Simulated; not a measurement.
# LaAl4: spectral function in the small cell's zone, part 2 of 3

Wanted: the spectral function A(k,E) of LaAl4 along the parent's path. Spin–orbit coupling is left out of the bands unless a step names it.

DFT, LDA+U, plane-wave PAW, default files, scalar-relativistic (the session's first sound run).

So far: Set-up; Effective bands.

## (2) Effective bands (continued)

The intensity has structure finer than the step of the table below, so its rows give means over 1 eV, whole bins alone (the curve runs from -18.5 to 1.38 eV). Peaks (eV: height): Al K-beta -2.2: 99.8; Al K-beta, E along x -2.2: 97.4; Al K-beta, E along y -2.2: 96.8; Al K-beta, E along z -2.1: 106; Al L2,3 -6.6: 99.5, -5.0: 84.2, -0.1: 61.0.

Shapes are the site's partial DOS without matrix elements, which overweights lines from ligand s bands. Table of intensity by emission energy less the core level's binding energy, zero at the Fermi level; means over each step; values in % of the unpolarised maximum:

```csv
emission energy less the core level's binding energy (eV),Al K-beta,"Al K-beta, E along x","Al K-beta, E along y","Al K-beta, E along z","Al L2,3"
-18,1.67,1.64,1.63,1.75,0.554
-17,5.82,5.79,5.78,5.88,3.19
-16,1.99,2.02,2.02,1.94,0.636
-15,0.729,0.729,0.728,0.730,0.306
-14,0.563,0.561,0.557,0.569,0.321
-13,0.595,0.592,0.588,0.602,0.419
-12,0.746,0.745,0.738,0.754,0.631
-11,1.10,1.10,1.09,1.11,1.16
-10,2.27,2.24,2.20,2.37,4.67
-9,8.43,8.29,8.11,8.89,40.7
-8,17.0,19.0,18.6,13.2,63.7
-7,24.0,25.2,25.3,21.6,82.5
-6,24.0,22.5,22.3,27.3,59.8
-5,34.4,32.6,32.3,38.4,75.9
-4,40.9,37.6,37.3,47.7,54.5
-3,67.1,65.4,64.3,71.6,37.9
-2,88.6,85.1,85.2,95.5,20.5
-1,44.7,43.0,43.2,47.6,15.7
0,22.2,23.0,23.2,17.7,27.0
```

Sums over each group's atoms; left-over states aren't shared out by site. Site centres, by row:

```csv
group,element,shell,occupied states,centre of occupied part (eV),centre up to the window's top (eV)
La,La,6s,1.129,-5.546,-3.188
La,La,5p,17.16,-16.93,-16.93
La,La,5d,7.37,-2.586,-0.5129
La,La,4f,0.203,-2.069,0.8487
Al,Al,3s,10.3,-5.585,-3.663
Al,Al,3p,25.81,-3.805,-2.595
```

Window up to 2.4 eV. Shell moments, by row:

```csv
element,shell,occupied states an atom,centre of occupied part (eV),rms width of occupied part (eV),centre up to the window's top (eV),rms width up to the window's top (eV)
La,6s,0.3762,-5.546,3.04,-3.188,4.096
La,5p,5.719,-16.93,0.07115,-16.93,0.07115
La,6p*,0.3394,-3.804,2.634,-0.6575,3.106
La,5d,2.457,-2.586,2.185,-0.5129,2.501
La,4f,0.06767,-2.069,1.961,0.8487,1.797
Al,3s,0.8587,-5.585,2.63,-3.663,3.819
Al,3p,2.151,-3.805,3.084,-2.595,3.463
```

Broadened DOS, unweighted empty DOS against E, zero at the Fermi level; read off at these points:

```csv
E (eV),"broadened DOS, unweighted empty DOS (states/eV/cell)"
-0.93,9.5e-5
-0.82,6.5e-4
-0.72,0.00359
-0.62,0.0164
-0.53,0.0619
-0.42,0.193
-0.33,0.502
-0.23,1.09
-0.12,2.01
-0.03,3.20
0.07,4.48
0.17,5.67
0.28,6.68
0.38,7.50
0.47,8.20
0.57,8.83
0.68,9.43
0.78,9.98
0.88,10.4
0.97,10.7
1.07,10.7
1.18,10.5
1.27,10.3
1.38,10.1
1.48,9.96
1.57,9.97
1.68,10.0
1.77,10.0
```

The spectra weight each projected shell by its atomic cross section (Dirac–Hartree–Slater) and angular factor, for linear light with the analyser at 0° from the polarisation. Broadening, on top of any smearing of the DOS itself: a Gaussian of 0.15 eV and a Lorentzian of 0.05 eV plus 0.03 times the binding energy (full widths), Fermi edge at 300 K. Curves are cut 10 eV under the photon energy, above any shell that the free atom's threshold puts out of reach, or at the lower edge of the window: 11.2 eV at 21.2 eV, 18.6 eV at 150 eV, 18.6 eV at 600 eV, 18.6 eV at 1486.7 eV and 18.6 eV at 5950 eV. A star in tables and legends marks shells that hold the states left over by the projection (0.6 % of the filled ones), a stand-in for orbitals that the files don't project on. Dipole terms alone, which is rough above 3 keV; no background, satellites or final-state effects.

Share of each shell in the spectrum's area (%), by photon energy:

```csv
shell,21.2 eV,150 eV,600 eV,1486.7 eV,5950 eV
La 5p,0.0,24.2,60.0,74.3,87.2
La 5d,87.4,1.2,14.0,11.6,4.1
La 4f,0.3,5.9,1.7,0.4,0.0
Al 3s,9.1,28.1,15.8,11.0,7.2
Al 3p,2.5,39.9,7.8,2.0,0.3
```

Cross sections used, in Mb an electron:

```csv
shell,21.2 eV,150 eV,600 eV,1486.7 eV,5950 eV
La 5p,-,0.034,0.0067,0.0016,8.5e-5
La 5d,3.4,0.0094,0.0041,6.5e-4,1.2e-5
La 4f,0.28,0.58,0.019,8.8e-4,3.1e-6
Al 3s,0.15,0.028,0.0025,3.5e-4,1.0e-5
Al 3p,0.070,0.018,6.3e-4,4.0e-5,3.1e-7
```

States with weight above 0.08 nearest the zero at Γ of the zone, within the window kept, -8.9 to 2.7 eV (levels that the program groups as degenerate share a row):

```csv
E (eV),"weight, total"
-2.61,0.99
-2.60,0.99
-1.49,0.95
-1.44,0.99
0.36,0.67
0.44,0.97
0.49,0.26
0.55,0.16
0.70,0.84
1.73,0.99
```

States with weight above 0.08 nearest the zero at X of the zone, within the window kept, -8.9 to 2.7 eV (levels that the program groups as degenerate share a row):

```csv
E (eV),"weight, total"
-3.53,0.99
-2.59,0.86
-2.46,0.13
-2.08,0.92
0.63,0.80
0.86,0.19
0.99,0.11
1.17,0.86
1.56,0.86
2.34,0.97
```

States with weight above 0.08 nearest the zero at P of the zone, within the window kept, -8.9 to 2.7 eV (levels that the program groups as degenerate share a row):

```csv
E (eV),"weight, total"
-5.52,0.99
-3.18,0.99
-2.32,0.95
-2.31,0.95
-0.52,0.88
-0.47,0.10
1.64,0.27
1.78,0.80
1.93,0.71
2.13,0.19
```

States with weight above 0.08 nearest the zero at N of the zone, within the window kept, -8.9 to 2.7 eV (levels that the program groups as degenerate share a row):

```csv
E (eV),"weight, total"
-4.24,0.16
-4.01,0.99
-1.82,0.99
-1.06,0.99
-0.81,0.96
-0.51,0.99
0.28,0.95
0.88,0.98
0.92,0.98
2.45,0.11
```

At the Fermi level the DOS is 7.95 states/eV a cell, and on the broadened curves Al 3p holds 39 % of the total there.

## (3) The averaged parent cell

System of this step: LaAl4. The structure is tetragonal, space group I4/mmm (No. 139). Conventional cell: a = 4.374 Å, b = 4.374 Å, c = 11.138 Å, α = 90.00°, β = 90.00°, γ = 90.00°. La has 16 Al at 3.35 to 3.54 Å nearest. Al has 8 Al at 2.65 to 3.09 Å and 4 La at 3.54 Å nearest. Al has 5 Al at 2.57 to 2.65 Å and 4 La at 3.35 Å nearest. Farther neighbours are not listed. That group holds within 0.01 Å; judged at 0.001 Å it is Immm (No. 71).

The averaged small cell shows the bands without the superstructure.

input.yaml

```yaml
crystal:
  lattice:
    - [-2.187609, 2.1862343333, 5.568945]
    - [2.187609, -2.1862343333, 5.568945]
    - [2.187609, 2.1862343333, -5.568945]
  atoms:
    - { symbol: La, position: [0.0, 0.0, 0.0] }
    - { symbol: Al, position: [0.25, 0.75, 0.5] }
    - { symbol: Al, position: [0.61515733, 0.61515733, 0.0] }
    - { symbol: Al, position: [0.38484267, 0.38484267, 0.0] }
    - { symbol: Al, position: [0.75, 0.25, 0.5] }
kpoints:
  mp_grid: { grid: [12, 12, 12] }
  band_path:
    path:
      - [0.0, 0.0, 0.0]
      - [-0.000157, 0.000157, 0.5]
      - [0.249843, 0.250157, 0.25]
      - [-7.9e-05, 0.500079, 7.9e-05]
      - [0.0, 0.0, 0.0]
      - [0.5, 0.5, -0.5]
      - [0.288487, 0.711513, -0.288487]
    npoints: 11
scf:
  occupations: { method: fermi_dirac, width: 0.05 }
  n_extra_bands: 12
hamiltonian:
  xc: lda
  pseudopotentials: { kind: paw }
  hubbard: [{ species: La, l: f, u_eff: 6 }]
output:
  forces: true
  stress: true
  dos:
    projected: true
    de: 0.05
    e_range: [-30, 12]
    nscf_kmesh: { grid: [18, 18, 18] }
  fatbands: true
```

The run is started by

```console
$ dft run input.yaml --threads 4 --pin off --max-ram 10240MiB --backend cpu --events-out ev --progress --plain --runs-dir out
```

Numbers of over 12 decimals in the logs are rounded to 6 here.

The log of the run:

```text
[...]
Crystal: 5 atoms, lattice volume = 106.537 Å³
Basis set: ecut = 420 eV, 2091 PW (Γ), FFT grids on a1+a3, a2+a3, a3
Bands: 24, of which v1, the nominal top of the filled ones, is band 12 counted from 1 (11 counted from 0)
Symmetry: 8 space group operations
[...]
k-points: 280 of 1728
[...]
SCF iter   1: F=—  HF=-8129.305045 eV  |F-HF|=—  |Δ(HF+E_count)|=         —  Δρ=2.19e-2  dr2=7.63e-1  ethr=3.10e-3  ⟨swp⟩=5.6  Hψ=35990  notcnv=0  defer=45
[...]
SCF iter   7: F=-8128.983507 eV  HF=-8128.983507 eV  |F-HF|=3.18e-9  |Δ(HF+E_count)|=   2.09e-8  Δρ=1.34e-6  dr2=4.47e-9  ethr=4.35e-10  ⟨swp⟩=10.0  Hψ=37044  notcnv=0
SCF 1 converged in 7 iterations: F = -8128.983507 eV  dr2 = 4.47e-9
[...]
NSCF: frozen V_eff on 67 k-points
[...]
SCF converged after 7 iterations
Free energy (F): -8128.983507 eV
[...]
Internal energy: -8128.963974 eV  (E = F + TS)
E sigma→0 (E₀):  -8128.973741 eV
Entropy (-TS):   -0.019532 eV (-3.906 meV/atom)
Fermi energy:    8.539178 eV
[...]
--- Forces (eV/Å), atoms counted from 1 ---
  atom   1  La     0.00000000     0.00000000    -0.00000000
  atom   2  Al     0.00000000     0.00000000     0.00364370
  atom   3  Al     0.00000000     0.00000000    -0.03619876
  atom   4  Al     0.00000000     0.00000000     0.03619876
  atom   5  Al     0.00000000     0.00000000    -0.00364370
  max |Σ_I F_I| component: 4.34e-19 eV/Å
--- Stress (GPa, compression-positive) ---
       -3.152104       0.000000       0.000000
        0.000000      -3.108826       0.000000
        0.000000       0.000000      -2.357359
  P = ⅓ Tr σ = -2.8728 GPa (-28.728 kbar)
--- Band table (eV; the first three rows and the last of 280) ---
  k-point 0: bands = [... 8 lower, 5.9363, 7.0581, 7.0856, 8.9591, 8.9627, 9.2180, 10.2541, 11.8198, ... 8 higher]
  k-point 1: bands = [... 8 lower, 6.0105, 6.9697, 7.9282, 8.1299, 9.2557, 9.3137, 10.6522, 11.6728, ... 8 higher]
  k-point 2: bands = [... 8 lower, 6.1029, 6.7641, 7.0127, 9.3433, 9.6669, 9.9600, 10.6206, 11.0376, ... 8 higher]
  k-point 279: bands = [... 8 lower, 6.2810, 7.3085, 8.0429, 8.6685, 8.6740, 10.0283, 10.2332, 10.2760, ... 8 higher]
Occupation matrices written to <dir>
```

Elapsed: 19 s, on 4 threads of AMD EPYC 9R14 (Zen 4), shared host; peak memory 2.5 GiB.

Numbers from this step:

- free energy: -8128.9835 eV
- energy at zero smearing: -8128.9737 eV
- smearing term TS: 0.01953 eV
- Fermi energy: 8.539 eV
- symmetry operations: 8
- pressure: -2.873 GPa
- DOS at the Fermi level: 2.689 states/eV/cell

Electronic bands along the path, in eV, zero at the Fermi level; # counts the bands kept:

```csv
point,#4,#5,#6,#7,#8,#9,#10,#11
Γ,-2.61,-2.60,-1.48,-1.45,0.42,0.43,0.68,1.72
0.45 of the way,-4.36,-2.44,-2.05,-1.90,1.15,1.52,1.93,2.04
X,-5.37,-3.53,-2.58,-2.09,0.68,1.15,1.56,2.33
0.55 of the way,-5.46,-3.34,-2.49,-2.16,-0.17,1.64,2.12,2.23
P,-5.52,-3.19,-2.32,-2.32,-0.53,1.84,1.85,2.93
0.45 of the way,-3.81,-2.90,-2.65,-2.01,-0.11,1.37,1.60,2.20
N,-4.01,-1.84,-1.07,-0.78,-0.52,0.27,0.90,0.93
0.45 of the way,-3.30,-2.10,-2.09,-0.83,-0.42,0.83,1.74,2.01
Γ,-2.61,-2.60,-1.48,-1.45,0.42,0.43,0.68,1.72
0.45 of the way,-2.47,-2.47,-2.27,-0.23,-0.05,0.34,0.34,1.80
M,-2.26,-2.26,-1.23,-0.49,0.13,0.14,1.49,1.70
0.45 of the way,-2.17,-1.54,-1.08,-1.00,0.37,0.73,1.01,1.07
S,-2.52,-1.92,-1.89,-0.28,-0.27,0.57,0.90,0.90
```

Of the projections kept (La s, La d, La f, Al s, Al p, not projected), the largest for each band there; the rest of the weight can lie on other orbitals:

```csv
point,#4,#5,#6,#7,#8,#9,#10,#11
Γ,Al p 0.82,Al p 0.82,Al s 0.93,La d 0.73,Al p 0.92,Al p 0.92,Al p 0.78,La d 0.91
X,Al p 0.68,Al p 0.74,Al p 0.62,Al p 0.92,Al s 0.57,La d 0.30,Al p 0.44,La d 0.63
P,Al p 0.70,Al p 0.85,Al p 0.78,Al p 0.78,Al s 0.43,Al s 0.31,Al s 0.31,Al p 0.45
N,Al p 0.57,Al p 0.66,La d 0.66,Al p 0.94,Al p 0.95,La d 0.64,Al s 0.57,Al p 0.54
Γ,Al p 0.82,Al p 0.82,Al s 0.93,La d 0.73,Al p 0.92,Al p 0.92,Al p 0.78,La d 0.91
M,Al p 0.97,Al p 0.97,Al p 0.54,Al p 0.53,La d 0.58,La d 0.58,Al s 0.59,Al p 0.80
```

Recipe: projected DOS times atomic cross section and asymmetry factor (linear light, 30° from the polarisation), occupied states only, Fermi edge at 77 K, a Lorentzian width of 0.05 eV growing by 0 eV per eV of binding energy, and a resolution of 0.15 eV. Curves are cut 10 eV under the photon energy, above any shell that the free atom's threshold puts out of reach, or at the lower edge of the window: 11.2 eV at 21.2 eV, 18.6 eV at 40.8 eV, 18.6 eV at 400 eV, 18.6 eV at 1486.7 eV and 18.6 eV at 8047.8 eV. Matrix elements of the solid and inelastic losses aren't modelled, nor non-dipole terms, which matter above 3 keV.

Share of each shell in the spectrum's area (%), by photon energy:

```csv
shell,21.2 eV,40.8 eV,400 eV,1486.7 eV,8047.8 eV
La 5p,0.0,56.8,52.2,74.2,88.7
La 5d,87.5,19.6,12.4,11.9,3.3
La 4f,0.3,0.9,3.0,0.4,0.0
Al 3s,8.2,10.2,18.0,10.7,6.5
Al 3p,3.4,12.3,13.7,2.2,0.2
```

At the Fermi level the DOS is 2.69 states/eV a cell, and on the broadened curves Al 3p holds 39 % of the total there.

[end of part 2 of 3]

[Logs are printed without paths, hosts, clocks, repeated set-up lines and the standing remarks that a program may print on its own settings, such as how far it seeks lower states.]

[Hosts, paths, dates, database ids (printed as entryN), source tags and the programs' standing remarks are cut or masked in the printed files.]

[Maps of the electrostatic potential energy from the program leave out the sawtooth potential of an applied field or a dipole correction, so their vacuum need not be flat; work functions include it.]
